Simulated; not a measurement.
# Magnetic state of GdCuSi from several starts

A self-consistent run ends on one state, which hangs on the start. Several orders of GdCuSi are therefore started and their energies compared.

Program: an electronic-structure code. Level of theory: PBEsol with U = 6 eV on Gd f; plane-wave spin-polarised DFT, collinear, default PAW files, self-consistent single point. Results are calculated unless marked as measured.

Report form: the programs' logs are mostly left out.

## Step 1: Set-up

It takes space group P-6m2 (No. 187, hexagonal). Conventional cell: a = 4.085 Å, b = 4.085 Å, c = 4.033 Å, α = 90.00°, β = 90.00°, γ = 120.00°. Nearest to Gd lie 6 Si at 3.10 Å and 6 Cu at 3.10 Å. Si has 3 Cu at 2.36 Å and 6 Gd at 3.10 Å nearest. Cu has 3 Si at 2.36 Å and 6 Gd at 3.10 Å nearest. Farther neighbours are not listed.

Coordinates:

```cif
data_structure
_symmetry_space_group_name_H-M 'P 1'
_symmetry_Int_Tables_number 1
_cell_length_a 4.0846
_cell_length_b 4.0846
_cell_length_c 4.0333
_cell_angle_alpha 90.000
_cell_angle_beta 90.000
_cell_angle_gamma 120.000
_cell_volume 58.28
loop_
_atom_site_label
_atom_site_type_symbol
_atom_site_fract_x
_atom_site_fract_y
_atom_site_fract_z
_atom_site_occupancy
Gd1 Gd 0.66667 0.33333 0.00000 1
Si2 Si 0.33333 0.66667 0.50000 1
Cu3 Cu 0.00000 0.00000 0.50000 1
```

## Step 2: Run 1 (ferro +)

The first start has every moment pointing the same way.

input.yaml reads:

```yaml
crystal:
  lattice:
    - [4.0846135768, 0.0, 0.0]
    - [-2.0423067884, 3.5373791222, 0.0]
    - [0.0, 0.0, 4.033322]
  atoms:
    - { symbol: Gd, position: [0.66666667, 0.33333333, 0.0], spin: 7.0 }
    - { symbol: Si, position: [0.33333333, 0.66666667, 0.5] }
    - { symbol: Cu, position: [0.0, 0.0, 0.5] }
magnetization:
  spin_polarized: true
kpoints:
  mp_grid: { grid: [12, 12, 10] }
hamiltonian:
  xc: pbesol
  hubbard:
    sites: [{ species: Gd, l: f, u_eff: 6.0 }]
    projectors: ortho-atomic
scf:
  occupations: { method: fermi_dirac, width: 0.1 }
  lower_state_search: "off"
checkpoint:
  write: ground.run
  compress: false
  write_wavefunctions: false
  write_every: 100000
```

The run is started by

```
$ dft run input.yaml --threads 4 --pin off --max-ram 8192MiB --backend cpu --events-out ev --progress --plain --runs-dir out
```

It took 17 s on 4 threads of Arm Neoverse V2, shared host; peak memory 0.7 GiB; 63 s of CPU time.

Site moment by atom:

```csv
atom,site moment (μB)
Gd1,7.15
Si2,-0.02
Cu3,0.01
```

The run ends ferromagnetic, with moments up to 7.15 μB.

## Step 3: Order 2, typed as antiferro q=(0,0,1/2) +−

Wavevectors q are in fractions of the reciprocal vectors of the first cell as typed.

Opposed moments come next; the k mesh has the same density, so that energies compare.

The cell is doubled to 6 atoms to hold this order.

input.yaml, the sections that differ from step 2:

```yaml
crystal:
  lattice:
    - [4.0846135768, 0.0, 0.0]
    - [-2.0423067884, 3.5373791222, 0.0]
    - [0.0, 0.0, 8.066644]
  atoms:
    - { symbol: Gd, position: [0.66666667, 0.33333333, 0.0], spin: 7.0 }
    - { symbol: Gd, position: [0.66666667, 0.33333333, 0.5], spin: -7.0 }
    - { symbol: Si, position: [0.33333333, 0.66666667, 0.25] }
    - { symbol: Si, position: [0.33333333, 0.66666667, 0.75] }
    - { symbol: Cu, position: [0.0, 0.0, 0.25] }
    - { symbol: Cu, position: [0.0, 0.0, 0.75] }
kpoints:
  mp_grid: { grid: [12, 12, 5] }
output:
  write_density: true
  write_potential: true
  elf: true
  volumetric_format: npy
# magnetization, hamiltonian, scf, checkpoint: as in step 2
```

Wall time 17 s (4 threads); peak memory 0.87 GiB; 65 s of CPU time.

Site moment by atom:

| atom | site moment (μB) |
| --- | --- |
| Gd1 | 7.10 |
| Gd2 | -7.10 |
| Si3 | 0.00 |
| Si4 | 0.00 |
| Cu5 | 0.00 |
| Cu6 | 0.00 |

The run ends antiferromagnetic, with moments up to 7.10 μB, 6.98 meV an atom above the first run in free energy.

## Step 4: Start 3: antiferro q=(0,1/2,1/2) +−

The density is converged from the given moments; the state reached depends on that start.

This order needs a doubled cell of 6 atoms.

This run holds the same structure in another cell (b 4.085 → 8.169 Å, c 8.067 → 5.740 Å, α 90.0 → 44.6°, β 90.0 → 110.8°).

input.yaml, the sections that differ from step 3:

```yaml
crystal:
  lattice:
    - [4.0846135768, 0.0, 0.0]
    - [-4.0846135768, 7.0747582444, 0.0]
    - [-2.0423067884, 3.5373791222, 4.033322]
  atoms:
    - { symbol: Gd, position: [0.66666667, 0.166666665, 0.0], spin: 7.0 }
    - { symbol: Gd, position: [0.66666667, 0.666666665, 0.0], spin: -7.0 }
    - { symbol: Si, position: [0.33333333, 0.083333335, 0.5] }
    - { symbol: Si, position: [0.33333333, 0.583333335, 0.5] }
    - { symbol: Cu, position: [0.0, 0.75, 0.5] }
    - { symbol: Cu, position: [0.0, 0.25, 0.5] }
kpoints:
  mp_grid: { grid: [11, 11, 11] }
# magnetization, hamiltonian, scf, checkpoint: as in step 3
# output: removed
```

Wall time 63 s (4 threads); peak memory 2.1 GiB; 4.2 min of CPU time.

Site moment by atom:

| atom | site moment (μB) |
| --- | --- |
| Gd1 | 7.10 |
| Gd2 | -7.10 |
| Si3 | 0.00 |
| Si4 | 0.00 |
| Cu5 | 0.00 |
| Cu6 | 0.00 |

The run ends antiferromagnetic, with moments up to 7.10 μB, 6.16 meV an atom above the first run in free energy.

## Step 5: Run 4 (antiferro q=(0,1/2,0) +−)

This order needs a doubled cell of 6 atoms.

This run holds the same structure in another cell (c 5.740 → 4.033 Å, α 44.6 → 90.0°, β 110.8 → 90.0°).

input.yaml, the sections that differ from step 4:

```yaml
crystal:
  lattice:
    - [4.0846135768, 0.0, 0.0]
    - [-4.0846135768, 7.0747582444, 0.0]
    - [0.0, 0.0, 4.033322]
  atoms:
    - { symbol: Gd, position: [0.66666667, 0.166666665, 0.0], spin: 7.0 }
    - { symbol: Gd, position: [0.66666667, 0.666666665, 0.0], spin: -7.0 }
    - { symbol: Si, position: [0.33333333, 0.333333335, 0.5] }
    - { symbol: Si, position: [0.33333333, 0.833333335, 0.5] }
    - { symbol: Cu, position: [0.0, 0.0, 0.5] }
    - { symbol: Cu, position: [0.0, 0.5, 0.5] }
kpoints:
  mp_grid: { grid: [12, 6, 10] }
# magnetization, hamiltonian, scf, checkpoint: as in step 4
```

Run time: 43 s. Hardware: 4 threads; peak memory 1.6 GiB.

The run ends antiferromagnetic, with moments up to 7.11 μB, 5.51 meV an atom above the first run in free energy.

## Step 6: Energies of the orders

Lowest of the starts tried; no proof of the ground state. Ranking, by row:

| typed order | final state | order kept | energy over the lowest (meV an atom) | energy (meV a magnetic atom) | largest moment (μB) | net moment (μB a cell) | atoms |
| --- | --- | --- | --- | --- | --- | --- | --- |
| ferro + | ferromagnetic | yes | 0 | 0 | 7.15 | 7.432 | 3 |
| antiferro q=(0,1/2,0) +- | antiferromagnetic | yes | 5.512 | 16.54 | 7.107 | 0 | 6 |
| antiferro q=(0,1/2,1/2) +- | antiferromagnetic | yes | 6.162 | 18.48 | 7.101 | 0 | 6 |
| antiferro q=(0,0,1/2) +- | antiferromagnetic | yes | 6.978 | 20.93 | 7.096 | 0 | 6 |

## Step 7: Check by the couplings

Couplings from a run on the lowest state (constrained moments), for some of the shells:

| pair | distance (Å) | mean J (meV) | range within the shell (meV) |
| --- | --- | --- | --- |
| Gd–Gd | 4.03 | 1.09 | 0 |
| Gd–Gd | 4.08 | 0.776 | 0 |
| Gd–Gd | 5.74 | 0.292 | 0 |
| Gd–Gd | 7.07 | -0.0686 | 0 |
| Gd–Gd | 8.07 | -0.151 | 0 |
| Gd–Gd | 8.14 | 0.257 | 0 |
| Gd–Gd | 8.17 | 0.0369 | 0 |
| Gd–Gd | 9.04 | -0.0452 | 0 |

With E = −Σ J e·e over ordered pairs, summed pair by pair out to 11.48 Å, the orders cost (meV a magnetic atom):

```
               typed order  self-consistent  from the couplings
                   ferro +              0.0                 0.0
  antiferro q=(0,1/2,0) +-             16.5                14.8
antiferro q=(0,1/2,1/2) +-             18.5                16.2
  antiferro q=(0,0,1/2) +-             20.9                19.0
```

## Step 8: Summary of results

```yaml
lowest_state_found: ferromagnetic (typed ferro +)
largest_site_moment_in_that_state: 7.15 μB
net_moment_a_cell_in_that_state: 7.43 μB
next_state: antiferromagnetic, 16.5 meV a magnetic atom higher
```

What this shows: Of the runs that finished, the ferromagnetic state from the start «ferro +» lies lowest, with moments up to 7.15 μB, 17 meV a magnetic atom below the next, an antiferromagnetic state. The moments on Gd change by no more than 1 % between the orders, so they keep their size. The couplings rank the orders as the self-consistent runs do; the largest miss is 2.26 meV, on an order at 18.5 meV. These are free energies at a smearing of 0.1 eV.

**Limits.** The k meshes of the cells are not all equivalent, which blurs small differences. Only free energies at a smearing of 0.1 eV are compared; with states at the Fermi level the differences shift at zero width. Only the starts of this study were tried; further patterns, canted and longer-period orders are not in the ranking. The cell is a computed entry of a database, at its computed volume; whether it is the phase that this substance takes at low temperature was not checked, so the results belong to this structure alone. The program's own search for lower states was off in the run that this rests on. The 4f shell is half filled, so it carries no orbital moment to first order.

[Logs and program files are shortened in this print: banners, set-up blocks, solver, clock and traceback lines can be left out without a mark of their own.]

[Logs are printed without paths, hosts, clocks, repeated set-up lines and the standing remarks that a program may print on its own settings, such as how far it seeks lower states.]

[Hosts, paths, dates, database ids (printed as entryN), source tags and the programs' standing remarks are cut or masked in the printed files.]

[Where a cell is said to come from a database of computed structures, the database is the Materials Project.]
